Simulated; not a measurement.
# Lattice dynamics of BiTeBr (P3m1)

Wanted: phonon frequencies of BiTeBr (P3m1) and what follows from them.

Method: DFT PBEsol, scalar-relativistic, plane waves, PAW.

The experiments to compare with:

For BiTeBr, polar trigonal layered (bulk crystal), “Strongly spin-orbit coupled two-dimensional electron gas emerging near the surface of polar semiconductors” (2012, arxiv:1212.1552) quotes earlier work: band gap (minimum gap from optical studies) 0.6 eV [literature value from cited optical studies; n-type material, sample and temperature not …].

Most raw output is cut from this account.

### Step 1. Starting point

The structure is trigonal, space group P3m1 (No. 156). The conventional cell has a = 4.310 Å, b = 4.310 Å, c = 6.808 Å, α = 90.00°, β = 90.00°, γ = 120.00°. Nearest to Bi lie 3 Te at 3.03 Å and 3 Br at 3.11 Å. Te has 3 Bi at 3.03 Å nearest. Nearest to Br lie 3 Bi at 3.11 Å. Farther neighbours and most contacts between anions are not listed.

### Step 2. Bringing the structure to rest

The cell and atoms are relaxed, since residual forces and stress would shift the frequencies.

input.yaml reads:

```yaml
crystal:
  lattice:
    - [4.3096251506, 0.0, 0.0]
    - [-2.1548125753, 3.7322448612, 0.0]
    - [0.0, 0.0, 6.80777322]
  atoms:
    - { symbol: Bi, position: [0.0, 0.0, 0.00614795] }
    - { symbol: Te, position: [0.33333333, 0.66666667, 0.26093199] }
    - { symbol: Br, position: [0.66666667, 0.33333333, 0.73292006] }
kpoints:
  mp_grid: { grid: [9, 9, 4] }
hamiltonian:
  xc: pbesol
scf:
  occupations: { method: gaussian, width: 0.02 }
output:
  forces: true
  stress: true
  eigenvalues: true
relax:
  adjacent_minimum: "off"
  f_tol: 0.005
  max_steps: 80
  cell: { stress_tol: 0.05 }
```

Command:

```
$ dft run input.yaml --threads 4 --pin off --max-ram 14336MiB --backend cpu --events-out ev --progress --plain --runs-dir out
```

The job ended after 13 s (4 threads of Intel Xeon Platinum 8488C (Sapphire Rapids), shared host; peak memory 0.54 GiB; 47 s of CPU time).

Step by step:

| step | energy less that of the first step (eV) | largest force component (eV/Å) | pressure (GPa) | volume (Å³) |
| --- | --- | --- | --- | --- |
| 1 | 0.0000 | 0.1152 | -1.08 | 109.50 |
| 2 | -0.0142 | 0.0434 | 0.08 | 104.72 |
| 3 | -0.0155 | 0.0327 | 0.00 | 104.08 |
| 4 | -0.0167 | 0.0182 | 0.03 | 103.20 |
| 5 | -0.0167 | 0.0022 | -0.01 | 103.34 |
| 6* | -0.0158 | 0.0021 | 0.00 | 103.34 |

Relaxation steps marked * repeat the geometry before them on a plane-wave basis chosen anew for their cell, so energy and pressure can jump there.

Forces are held to the 6 operations that the run works with; a distortion that breaks them can't arise in this run.

| conventional cell, symmetrised | before | after | change |
| --- | --- | --- | --- |
| a (Å) | 4.310 | 4.262 | -1.1 % |
| b (Å) | 4.310 | 4.262 | -1.1 % |
| c (Å) | 6.808 | 6.570 | -3.5 % |
| volume (Å³/atom) | 36.50 | 34.45 | -5.6 % |

The atoms that moved most (Å, as changes of fractional coordinates times the final cell):

| atom | dx | dy | dz | length |
| --- | --- | --- | --- | --- |
| Te2 | 0.000 | 0.000 | 0.064 | 0.064 |
| Br3 | 0.000 | 0.000 | -0.061 | 0.061 |

Final coordinates:

```xyz
3
Lattice="4.2618 0.0000 0.0000 -2.1309 3.6908 0.0000 0.0000 0.0000 6.5697" Properties=species:S:1:pos:R:3 pbc="T T T"
Bi    0.0000    0.0000    0.0375
Te    0.0000    2.4606    1.7787
Br    2.1309    1.2303    4.7536
```

This step gave:

| Property | Result |
| --- | --- |
| pressure | -0.004825 GPa |
| gap on the k-mesh | 1.113 eV |
| volume per atom | 34.45 Å³ |
| direct gap on mesh | 1.113 eV |

In this step the volume went from 36.50 to 34.45 Å³/atom.

### Step 3. Relaxing to small forces for the phonons

Phonons need a cell at rest on their own settings, so the relaxation is repeated with tight tolerances on forces and stress on the k mesh and occupations of the first response run.

input.yaml, the sections that differ from step 2:

```yaml
crystal:
  lattice:
    - [4.2618149839, 0.0, 0.0]
    - [-2.130907492, 3.6908400423, 0.0]
    - [0.0, 0.0, 6.5696894244]
  atoms:
    - { symbol: Bi, position: [0.0, 0.0, 0.0057034511] }
    - { symbol: Te, position: [0.3333333333, 0.6666666667, 0.2707375001] }
    - { symbol: Br, position: [0.6666666667, 0.3333333333, 0.7235590488] }
scf:
  occupations: { method: fixed }
relax:
  adjacent_minimum: "off"
  f_tol: 0.001
  max_steps: 60
  cell: { stress_tol: 0.01 }
# kpoints, hamiltonian, output: as in step 2
```

Wall time 9.4 s (4 threads); peak memory 0.53 GiB; 32 s of CPU time.

Little changed from the start: no atom moved by 0.005 Å and no cell edge by 0.1 %.

Numbers from this step:

```
pressure        : -1.87e-5 GPa
volume per atom : 34.44 Å³
```

The largest force component left is 0.20 meV/Å and the pressure is 0.000 GPa, within the tolerances set. The cell now holds 34.44 Å³/atom.

### Step 4. Linear response at the zone centre

The zone centre is the only wavevector solved here; it holds the modes that light can see, as far as symmetry allows. No field response is asked.

input.yaml, the sections that differ from step 3:

```yaml
crystal:
  lattice:
    - [4.2616724568, 0.0, 0.0]
    - [-2.1308362284, 3.6907166102, 0.0]
    - [0.0, 0.0, 6.569085791]
  atoms:
    - { symbol: Bi, position: [0.0, 0.0, 0.0057285723] }
    - { symbol: Te, position: [0.3333333333, 0.6666666667, 0.2707526785] }
    - { symbol: Br, position: [0.6666666667, 0.3333333333, 0.7235187493] }
output:
  eigenvalues: true
phonons:
  method: dfpt
# kpoints, hamiltonian, scf: as in step 3
# relax: removed
```

The job ended after 27 s (4 threads; peak memory 1.2 GiB; 1.7 min of CPU time).

This step gave:

```
sum-rule residual before enforcement                    : 1.03e-4 eV/Å²
point group                                             : 3m
highest optical mode at the zone centre (no LO-TO term) : 159 cm⁻¹
lowest optical zone-centre mode                         : 74.94 cm⁻¹
```

Without the LO-TO term. Patterns of degenerate modes are one choice out of their space. The modes at Γ (shares of kinetic energy by element, %):

| mode | frequency (cm⁻¹) | symmetry | Bi % | Te % | Br % |
| --- | --- | --- | --- | --- | --- |
| 1 | 0.0 | acoustic | 50 | 31 | 19 |
| 2 | 0.0 | acoustic | 50 | 31 | 19 |
| 3 | 0.0 | acoustic | 50 | 31 | 19 |
| 4 | 74.9 | E | 29 | 0 | 70 |
| 5 | 74.9 | E | 29 | 0 | 70 |
| 6 | 110.0 | A1 | 4 | 18 | 77 |
| 7 | 114.2 | E | 20 | 69 | 10 |
| 8 | 114.2 | E | 20 | 69 | 10 |
| 9 | 159.0 | A1 | 45 | 51 | 3 |

Displacements in mode 4 (74.9 cm⁻¹), the largest set to 1:
```
Bi1  0.14 -0.40  0.00
Te2 -0.01  0.03  0.00
Br3 -0.35  1.00  0.00
```

Displacements in mode 7 (114.2 cm⁻¹), the largest set to 1:
```
Bi1 -0.02 -0.42  0.00
Te2  0.05  1.00  0.00
Br3 -0.02 -0.49  0.00
```

Before it was imposed, the acoustic sum rule was missed by 1.0e-4 eV/Å². Small misses are needed for a sound result but don't prove that mesh and cutoff are converged. The lowest optical mode is real, 74.9 cm⁻¹.

### Step 5. What came out

```json
{
  "space group after relaxation (within 0.01 Å)": "P3m1",
  "volume per atom": "34.4 Å³",
  "gap on the k-mesh": "1.11 eV",
  "highest optical mode at the zone centre (no LO-TO term)": "159 cm⁻¹",
  "lowest optical zone-centre mode": "74.9 cm⁻¹",
  "imaginary modes at Γ (the only wavevector solved)": "none"
}
```

In words: The structure is stable against zone-centre distortions, since no mode there is imaginary; other wavevectors were not solved, so zone-boundary instabilities are untested. Without the field, the optical modes at Γ span 75 to 159 cm⁻¹. No dispersion was computed. Spin-orbit coupling is left out, which can matter for the heavy elements here. These are harmonic frequencies at zero temperature: anharmonic shifts, linewidths and thermal expansion are left out.

Computed beside measured:

| quantity | measured | PBEsol, PAW |
| --- | --- | --- |
| band gap (least gap) (eV) | 0.6 | 1.11 (+0.51 eV) |

Measured values from arxiv:1212.1552 (2012).

How well it matches: The band gap is off by +0.51 eV. An optical gap can lie under the band gap by the exciton's binding. Spin-orbit coupling, left out here, can change the gap with such heavy elements. Zero-point and thermal motion shift the measured gap.

[Logs are printed without paths, hosts, clocks, repeated set-up lines and the standing remarks that a program may print on its own settings, such as how far it seeks lower states.]

[Hosts, paths, dates, database ids (printed as entryN), source tags and the programs' standing remarks are cut or masked in the printed files.]
